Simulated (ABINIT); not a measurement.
# Quasiparticle gap of TlBr (Pm-3m) in ABINIT, part 2 of 3

Aim: the G0W0 gap of TlBr (Pm-3m) on PBE, step by step.

ABINIT 10.8.3; PBE and many-body steps on it, plane waves. Known limits of the many-body steps: not at the basis limit; exchange with frozen shells missing; no spin-orbit coupling; coarse k mesh.

So far. Step 2 (Ground state): The gap is direct, at (0.500, 0.000, 0.000).

## (3) Bands along the symmetry lines

Level of this step: DFT, PBE, plane waves, norm-conserving pseudopotentials (ABINIT).

The cheap functional maps the bands first; the places of the edges decide which points the dearer methods must see.

Contents of run.abi:

```
acell 3*1.0 Angstrom
rprim 
  3.980000000000 0.000000000000 0.000000000000
  0.000000000000 3.980000000000 0.000000000000
  0.000000000000 0.000000000000 3.980000000000
ntypat 2
znucl 81 35
natom 2
typat 1 2
xred 
  0.000000000000 0.000000000000 0.000000000000
  0.500000000000 0.500000000000 0.500000000000
pp_dirpath "pseudos"
pseudos "Tl.upf, Br.upf"
ecut 27
iscf -2
irdden 1
kptopt 0
nkpt 50
kpt 
  0.00000000 0.00000000 0.00000000
  0.00000000 0.06250000 0.00000000
  0.00000000 0.12500000 0.00000000
  0.00000000 0.18750000 0.00000000
  0.00000000 0.25000000 0.00000000
  0.00000000 0.31250000 0.00000000
  0.00000000 0.37500000 0.00000000
  0.00000000 0.43750000 0.00000000
  0.00000000 0.50000000 0.00000000
  0.06250000 0.50000000 0.00000000
  0.12500000 0.50000000 0.00000000
  0.18750000 0.50000000 0.00000000
  0.25000000 0.50000000 0.00000000
  0.31250000 0.50000000 0.00000000
  0.37500000 0.50000000 0.00000000
  0.43750000 0.50000000 0.00000000
  0.50000000 0.50000000 0.00000000
  0.43750000 0.43750000 0.00000000
  0.37500000 0.37500000 0.00000000
  0.31250000 0.31250000 0.00000000
  0.25000000 0.25000000 0.00000000
  0.18750000 0.18750000 0.00000000
  0.12500000 0.12500000 0.00000000
  0.06250000 0.06250000 0.00000000
  0.00000000 0.00000000 0.00000000
  0.06250000 0.06250000 0.06250000
  0.12500000 0.12500000 0.12500000
  0.18750000 0.18750000 0.18750000
  0.25000000 0.25000000 0.25000000
  0.31250000 0.31250000 0.31250000
  0.37500000 0.37500000 0.37500000
  0.43750000 0.43750000 0.43750000
  0.50000000 0.50000000 0.50000000
  0.43750000 0.50000000 0.43750000
  0.37500000 0.50000000 0.37500000
  0.31250000 0.50000000 0.31250000
  0.25000000 0.50000000 0.25000000
  0.18750000 0.50000000 0.18750000
  0.12500000 0.50000000 0.12500000
  0.06250000 0.50000000 0.06250000
  0.00000000 0.50000000 0.00000000
  0.50000000 0.50000000 0.50000000
  0.50000000 0.50000000 0.43750000
  0.50000000 0.50000000 0.37500000
  0.50000000 0.50000000 0.31250000
  0.50000000 0.50000000 0.25000000
  0.50000000 0.50000000 0.18750000
  0.50000000 0.50000000 0.12500000
  0.50000000 0.50000000 0.06250000
  0.50000000 0.50000000 0.00000000
istwfk *1
nband 17
nbdbuf 2
tolwfr 1e-08
nstep 40
prtwf 0
prtvol 0
indata_prefix "in"
outdata_prefix "out"
tmpdata_prefix "tmp"
```

Command:

```sh
OMP_NUM_THREADS=1 mpirun -n 8 abinit run.abi > log
```

Numbers of over 12 decimals in the logs are rounded to 6 here.

What it wrote:

```text
.Version 10.8.3 of ABINIT. v10.8.2 released Aug 2026.

 Symmetries : space group Pm -3 m (#221); Bravais cP (primitive cubic)
[... echo of the input left out ...]
== DATASET  1 ==================================================================
-   mpi_nproc: 8, omp_nthreads: 1 (-1 if OMP is not activated)

--- !DatasetInfo
iteration_state: {dtset: 1, }
dimensions: {natom: 2, nkpt: 50, mband: 17, nsppol: 1, nspinor: 1, nspden: 1, mpw: 2897, }
cutoff_energies: {ecut:  27.0, pawecutdg:  -1.0, }
electrons: {nelect:   2.00000000E+01, charge:   0.00000000E+00, occopt:   1.00000000E+00, tsmear:   1.00000000E-02, }

 Real(R)+Recip(G) space primitive vectors, cartesian coordinates (Bohr,Bohr^-1):
 R(1)=  7.5211100  0.0000000  0.0000000  G(1)=  0.1329591  0.0000000  0.0000000
 R(2)=  0.0000000  7.5211100  0.0000000  G(2)=  0.0000000  0.1329591  0.0000000
 R(3)=  0.0000000  0.0000000  7.5211100  G(3)=  0.0000000  0.0000000  0.1329591
 Unit cell volume ucvol=  4.2544735E+02 bohr^3
 Angles (23,13,12)=  9.00000000E+01  9.00000000E+01  9.00000000E+01 degrees

 getcut: wavevector=  0.0000  0.0000  0.0000  ngfft=  36  36  36
         ecut(hartree)=     27.000   => boxcut(ratio)=   2.04632

--- Pseudopotential description ------------------------------------------------
- Tl Generated using ONCVPSP code by D. R. Hamann
- 81.00000  13.00000  171031                  znucl, zion, pspdat
12 -101130 2 -1 2032                          pspcod,pspxc,lmax,lloc,mmax
     nproj     2     2     2
  pspatm : epsatm=   37.39256818
         --- l  ekb(1:nproj) -->
             0    6.295440    0.907352
             1    4.391343    0.897014
             2   -2.699491   -0.589612
 pspatm: atomic psp has been read  and splines computed

- Br Generated using ONCVPSP code by D. R. Hamann
- 35.00000   7.00000  171031                  znucl, zion, pspdat
12 -101130 2 -1 1098                          pspcod,pspxc,lmax,lloc,mmax
     nproj     2     2     2
  pspatm : epsatm=   11.64859065
         --- l  ekb(1:nproj) -->
[...]
pspatm: atomic psp has been read  and splines computed

--------------------------------------------------------------------------------

================================================================================
 prteigrs : about to open file out_EIG
 Non-SCF case, kpt    1 (  0.00000  0.00000  0.00000), residuals and eigenvalues=
  9.14E-09  3.42E-09  5.90E-09  3.36E-09  2.97E-09  4.30E-09  8.05E-09  2.50E-09
  3.54E-09  9.97E-09  5.56E-09  7.96E-09  7.90E-09  6.10E-09  6.12E-09  1.12E-05
  1.97E-05
 -4.2420E-01 -2.9061E-01 -2.9061E-01 -2.8411E-01 -2.8411E-01 -2.8411E-01
 -9.0381E-02  3.2800E-02  3.2800E-02  3.2800E-02  3.3848E-01  3.3848E-01
  3.4607E-01  3.4607E-01  3.4607E-01  4.9017E-01  5.7558E-01
 Non-SCF case, kpt    2 (  0.00000  0.06250  0.00000), residuals and eigenvalues=
[...]
Non-SCF case, kpt    3 (  0.00000  0.12500  0.00000), residuals and eigenvalues=
[...]
1.91E-04
[...]
3.3807E-01  3.4212E-01  3.7835E-01  5.2263E-01  5.6828E-01
[...]
Non-SCF case, kpt   49 (  0.50000  0.50000  0.06250), residuals and eigenvalues=
[...]
3.3502E-01  3.6878E-01  4.7167E-01  4.7167E-01  4.7996E-01
 Non-SCF case, kpt   50 (  0.50000  0.50000  0.00000), residuals and eigenvalues=
[...]
-4.1135E-01 -2.8794E-01 -2.8570E-01 -2.8570E-01 -2.8426E-01 -2.8223E-01
 -5.7283E-02 -2.6986E-02 -2.6986E-02  5.4264E-02  2.5967E-01  2.5967E-01
  3.5189E-01  3.6351E-01  4.6056E-01  4.6717E-01  4.6717E-01

--- !ResultsGS
iteration_state: {dtset: 1, }
comment   : Summary of ground state results
lattice_vectors:
- [  7.5211100,   0.0000000,   0.0000000, ]
- [  0.0000000,   7.5211100,   0.0000000, ]
- [  0.0000000,   0.0000000,   7.5211100, ]
lattice_lengths: [   7.52111,    7.52111,    7.52111, ]
lattice_angles: [ 90.000,  90.000,  90.000, ] # degrees, (23, 13, 12)
lattice_volume:   4.2544735E+02
convergence: {deltae:  0.000E+00, res2:  0.000E+00, residm:  9.984E-09, diffor:  0.000E+00, }
etotal    :  -7.66013434E+01
entropy   :   0.00000000E+00
fermie    :   8.04876558E-02
cartesian_stress_tensor: null
pressure_GPa: null
xred      :
- [  0.0000E+00,   0.0000E+00,   0.0000E+00, Tl]
- [  5.0000E-01,   5.0000E-01,   5.0000E-01, Br]
cartesian_forces: null
force_length_stats: {min: null, max: null, mean: null, }

 Integrated electronic density in atomic spheres:
 ------------------------------------------------
 Atom  Sphere_radius  Integrated_density
[...]
================================================================================

 ----iterations are completed or convergence reached----

 Mean square residual over all n,k,spin=   54.704E-10; max=  99.840E-10
 reduced coordinates (array xred) for    2 atoms
       0.000000000000      0.000000000000      0.000000000000
       0.500000000000      0.500000000000      0.500000000000

 cartesian coordinates (angstrom) at end:
    1      0.000000     0.000000     0.000000
    2      1.990000     1.990000     1.990000
 length scales=  1.889726125908  1.889726125908  1.889726125908 bohr
              =  1.000000000000  1.000000000000  1.000000000000 angstroms
 prteigrs : about to open file out_EIG
 Eigenvalues (hartree) for nkpt=  50  k points:
 kpt#   1, nband= 17, wtk=  1.00000, kpt=  0.0000  0.0000  0.0000 (reduced coord)
[...]
kpt#   2, nband= 17, wtk=  1.00000, kpt=  0.0000  0.0625  0.0000 (reduced coord)
[...]
kpt#   3, nband= 17, wtk=  1.00000, kpt=  0.0000  0.1250  0.0000 (reduced coord)
[...]
kpt#  49, nband= 17, wtk=  1.00000, kpt=  0.5000  0.5000  0.0625 (reduced coord)
[...]
0.47996
 kpt#  50, nband= 17, wtk=  1.00000, kpt=  0.5000  0.5000  0.0000 (reduced coord)
  -0.41135   -0.28794   -0.28570   -0.28570   -0.28426   -0.28223   -0.05728   -0.02699
  -0.02699    0.05426    0.25967    0.25967    0.35189    0.36351    0.46056    0.46717
   0.46717

== END DATASET(S) ==============================================================
================================================================================

 -outvars: echo values of variables after computation  --------
            nband          17
             nkpt          50
          spgroup         221
 [... the other variables as echoed above ...]

 Calculation completed.
```

It took 5.7 s on 8 MPI ranks of Arm Neoverse V2, shared host; peak memory 0.49 GiB.

Numbers from this step:

```yaml
gap: 1.863 eV
k_of_the_valence_top: 0, 0.5, 0
k_of_the_conduction_bottom: 0, 0.5, 0
least_direct_gap: 1.863 eV
```

The gap is 1.863 eV, as in the run before at this level.

Electronic bands along the path, in eV, zero at the top of the highest filled band:

```
    point  band 7  band 8  band 9  band 10  band 11  band 12  band 13  band 14
        Γ   -4.65   -1.30   -1.30    -1.30     7.02     7.02     7.23     7.23
  halfway   -5.10   -1.06   -1.06    -0.92     4.08     6.49     6.49     7.40
        X   -5.53   -0.80   -0.80     0.00     1.86     5.77     5.77     8.04
  halfway   -5.00   -2.09   -1.12    -0.76     3.40     5.11     6.39     8.69
        M   -3.75   -2.92   -2.92    -0.71     4.88     4.88     7.39     7.70
  halfway   -4.99   -2.18   -0.91    -0.37     3.63     5.45     6.50     8.66
        Γ   -4.65   -1.30   -1.30    -1.30     7.02     7.02     7.23     7.23
  halfway   -4.73   -1.84   -1.84    -0.57     4.45     4.45     4.91    10.01
        R   -2.76   -1.92   -1.92    -1.92     2.15     2.15     2.15    12.81
  halfway   -4.47   -2.06   -1.43    -1.39     3.49     3.65     5.83     9.77
        X   -5.53   -0.80   -0.80     0.00     1.86     5.77     5.77     8.04
jump to R   -2.76   -1.92   -1.92    -1.92     2.15     2.15     2.15    12.81
  halfway   -3.34   -2.49   -2.49    -1.38     3.42     3.42     4.13     9.71
        M   -3.75   -2.92   -2.92    -0.71     4.88     4.88     7.39     7.70
```

The electronic bands as a text plot (rows in eV, shown from -8.0 to 7.2 only):

```
    6.9 |+++         +  +++   +++++                             +
    6.3 |+  +++    ++      +++ +++ +++               ++++      +
    5.6 | +    ++++         ++++                    +   ++
    5.0 |  +       +++++++++         ++++++           ++      + +
    4.4 |   +        +  ++    +         ++        ++ +       + +
    3.7 |                 ++++            +++    +  +        ++
    3.1 |    +     ++                      ++    +++ +++    +
    2.5 |     +   +                          +  ++      + ++
    1.8 |      +++                            ++         +
    1.2 |
    0.6 |
   -0.1 |      ****         **        **                **
   -0.7 |   ********************     *  **           *****     **
   -1.3 |****     * *     *   ********    *       ******    ***
   -2.0 |          ***      ***       ****************    **
   -2.6 |            ** ****                  ***         * *****
   -3.2 |              *                     *   *         ****
   -3.9 |             ****                 **     **           **
   -4.5 |**          *    *     *****   ***         *
   -5.1 |  ****   ***      *****     ***             ***
   -5.8 |      ***                                      **
   -6.4 |
   -7.0 |
   -7.7 |
         Γ      X      M          Γ            R        X|R     M
```

## (4) Empty states on the mesh, 4×4×4 mesh, 225 bands

The sums over transitions need many empty states on a uniform mesh; this step solves for them.

Contents of run.abi:

```
acell 3*1.0 Angstrom
rprim 
  3.980000000000 0.000000000000 0.000000000000
  0.000000000000 3.980000000000 0.000000000000
  0.000000000000 0.000000000000 3.980000000000
ntypat 2
znucl 81 35
natom 2
typat 1 2
xred 
  0.000000000000 0.000000000000 0.000000000000
  0.500000000000 0.500000000000 0.500000000000
pp_dirpath "pseudos"
pseudos "Tl.upf, Br.upf"
ecut 27
ngkpt 4 4 4
nshiftk 1
shiftk 0 0 0
kptopt 1
chksymbreak 0
irdden 1
istwfk *1
nband 225
prtvol 0
optdriver 6
gwr_task "HDIAGO"
paral_kgb 0
occopt 1
indata_prefix "in"
outdata_prefix "out"
tmpdata_prefix "tmp"
```

What it wrote:

```text
[banner, memory and clock lines left out]
.Version 10.8.3 of ABINIT. v10.8.2 released Aug 2026.

 Symmetries : space group Pm -3 m (#221); Bravais cP (primitive cubic)
[... echo of the input left out ...]
== DATASET  1 ==================================================================
-   mpi_nproc: 8, omp_nthreads: 1 (-1 if OMP is not activated)

--- !DatasetInfo
iteration_state: {dtset: 1, }
dimensions: {natom: 2, nkpt: 10, mband: 225, nsppol: 1, nspinor: 1, nspden: 1, mpw: 2897, }
cutoff_energies: {ecut:  27.0, pawecutdg:  -1.0, }
electrons: {nelect:   2.00000000E+01, charge:   0.00000000E+00, occopt:   1.00000000E+00, tsmear:   1.00000000E-02, }

.Using double precision arithmetic; gwpc =  8

- Reading GS density from: in_DEN

--- Pseudopotential description ------------------------------------------------
- Tl Generated using ONCVPSP code by D. R. Hamann
- 81.00000  13.00000  171031                  znucl, zion, pspdat
12 -101130 2 -1 2032                          pspcod,pspxc,lmax,lloc,mmax
     nproj     2     2     2
  pspatm : epsatm=   37.39256818
         --- l  ekb(1:nproj) -->
             0    6.295440    0.907352
             1    4.391343    0.897014
             2   -2.699491   -0.589612
 pspatm: atomic psp has been read  and splines computed

- Br Generated using ONCVPSP code by D. R. Hamann
- 35.00000   7.00000  171031                  znucl, zion, pspdat
12 -101130 2 -1 1098                          pspcod,pspxc,lmax,lloc,mmax
     nproj     2     2     2
  pspatm : epsatm=   11.64859065
         --- l  ekb(1:nproj) -->
             0    8.455549    0.878460
             1    5.292495    0.880691
             2    2.589748    0.385882
 pspatm: atomic psp has been read  and splines computed

   9.80823177E+02                                ecore*ucvol(ha*bohr**3)

 Total charge density [el/Bohr^3]
)     Maximum=    7.0036E-01  at reduced coord.    0.9167    0.9167    0.9722
)     Minimum=    1.7277E-04  at reduced coord.    0.0000    0.0000    0.0000
   Integrated=    2.0000E+01

 === KS gaps after direct diagonalization ===
 Direct band gap semiconductor
 Fundamental gap:     1.863 (eV)
   VBM:     2.190 (eV) at k: [ 5.0000E-01,  0.0000E+00,  0.0000E+00]
   CBM:     4.053 (eV) at k: [ 5.0000E-01,  0.0000E+00,  0.0000E+00]
 Direct gap:         1.863 (eV) at k: [ 5.0000E-01,  0.0000E+00,  0.0000E+00]

== END DATASET(S) ==============================================================

 -outvars: echo values of variables after computation  --------
           etotal      0.0000000000E+00
            nband         225
             nkpt          10
          spgroup         221
 [... the other variables as echoed above ...]

 Calculation completed.
```

It took 33 s on 8 MPI ranks; peak memory 4 GiB.

Numbers from this step:

```
gap                                                           : 1.863 eV
k of the valence top                                          : 0.5, 0, 0
k of the conduction bottom                                    : 0.5, 0, 0
least direct gap                                              : 1.863 eV
k points computed                                             : 10
lowest point of the top converged band, above the valence top : 119.4476 eV
```

On this mesh the gap is 1.863 eV.

## (5) Screening, 4×4×4 mesh, 217 bands, screening to 190.5 eV

The RPA dielectric matrix is built and inverted for each q.

This step: RPA screening on PBE, plane waves, norm-conserving pseudopotentials.

run.abi: that of step 4 with these lines changed.

```diff
@@ -20,10 +20,11 @@
 chksymbreak 0
-irdden 1
 istwfk *1
-nband 225
-prtvol 0
-optdriver 6
-gwr_task "HDIAGO"
-paral_kgb 0
 occopt 1
+irdwfk 1
+optdriver 3
+nband 217
+ecuteps 7
+inclvkb 2
+awtr 1
+symchi 1
 indata_prefix "in"
```

What it wrote:

```text
.Version 10.8.3 of ABINIT. v10.8.2 released Aug 2026.

 Symmetries : space group Pm -3 m (#221); Bravais cP (primitive cubic)
[... echo of the input left out ...]
== DATASET  1 ==================================================================
-   mpi_nproc: 8, omp_nthreads: 1 (-1 if OMP is not activated)

--- !DatasetInfo
iteration_state: {dtset: 1, }
dimensions: {natom: 2, nkpt: 10, mband: 217, nsppol: 1, nspinor: 1, nspden: 1, mpw: 2897, }
cutoff_energies: {ecut:  27.0, pawecutdg:  -1.0, }
electrons: {nelect:   2.00000000E+01, charge:   0.00000000E+00, occopt:   1.00000000E+00, tsmear:   1.00000000E-02, }

 SCREENING: Calculation of the susceptibility and dielectric matrices

 Based on a program developped by R.W. Godby, V. Olevano, G. Onida, and L. Reining.
 Incorporated in ABINIT by V. Olevano, G.-M. Rignanese, and M. Torrent.
.Using double precision arithmetic ; gwpc =  8

[... cell and pseudopotentials left out ...]
--------------------------------------------------------------------------------

 ==== K-mesh for the wavefunctions ====
 Number of points in the irreducible wedge :    10
[... list of points left out ...]
 Together with 48 symmetry operations and time-reversal symmetry
 yields    64 points in the full Brillouin Zone.

 ==== Q-mesh for the screening function ====
 Number of points in the irreducible wedge :    10
[... list of points left out ...]
 Together with 48 symmetry operations and time-reversal symmetry
 yields    64 points in the full Brillouin Zone.

 setmesh: FFT mesh size selected  =    27x   27x   27
          total number of points  =        19683

 vcoul_init : cutoff-mode = AUXILIARY_FUNCTION
 q-points for optical limit:   1
     1)      0.000010    0.000020    0.000030

- screening: taking advantage of time-reversal symmetry
- Maximum band index for partially occupied states nbvw = 10
- Remaining bands to be divided among processors   nbcw = 207
- Number of bands treated by each node ~25

 Number of electrons calculated from density =   20.0000; Expected =   20.0000
 average of density, n =  0.047009
 r_s =    1.7189
 omega_plasma =   20.9145 [eV]

 calculating chi0 at frequencies [eV] :
  1    0.000000E+00    0.000000E+00
  2    0.000000E+00    2.091451E+01

--------------------------------------------------------------------------------
  q-point number  1        q = ( 0.000000, 0.000000, 0.000000) [r.l.u.]
--------------------------------------------------------------------------------
[... chi0 elements left out ...]
 For q-point:  0.000010 0.000020 0.000030
  dielectric constant =   6.5301
  dielectric constant without local fields =   7.7091

  Average fulfillment of the sum rule on Im[epsilon] for q-point    1 :    123.87  [%]
[... wings left out ...]
  q-point number  2        q = ( 0.250000, 0.000000, 0.000000) [r.l.u.]
--------------------------------------------------------------------------------
[... chi0 elements left out ...]
  Average fulfillment of the sum rule on Im[epsilon] for q-point    2 :    149.09  [%]

 [... 8 further q-points ...]
```

Wall time 41 s (8 MPI ranks); peak memory 1.7 GiB; 5.5 min of CPU time.

This step gave:

- ε∞ with local fields, on this mesh, along the program's q direction: 6.530
- the same without local fields: 7.709
- plasma frequency: 20.91 eV
- plane waves in the screening matrix: 389

Local fields lower ε∞ by 15 %. On a Γ-centred mesh this coarse the value itself is usually too large, while a short band sum pulls it down.

(Part 2 of 3 ends here.)

[Paths, hosts, dates, memory and timing lines, banners, echoed tables and standing remarks are left out of the program output.]

[Logs are printed without paths, hosts, clocks, repeated set-up lines and the standing remarks that a program may print on its own settings, such as how far it seeks lower states.]

[Runs of the session that timed out or met a known fault of the program may be left out.]

[Hosts, paths, dates, database ids (printed as entryN), source tags and the programs' standing remarks are cut or masked in the printed files.]

[G0W0 gaps are taken among the corrected bands and points alone; a level outside them can change the order at an edge.]

[Where the unnamed code stands beside ABINIT at settings called matched, ABINIT's density can come from a denser mesh and the files from another edition; pairs whose starting gaps differed by over 0.03 eV were left out, so agreement reads better than it is.]
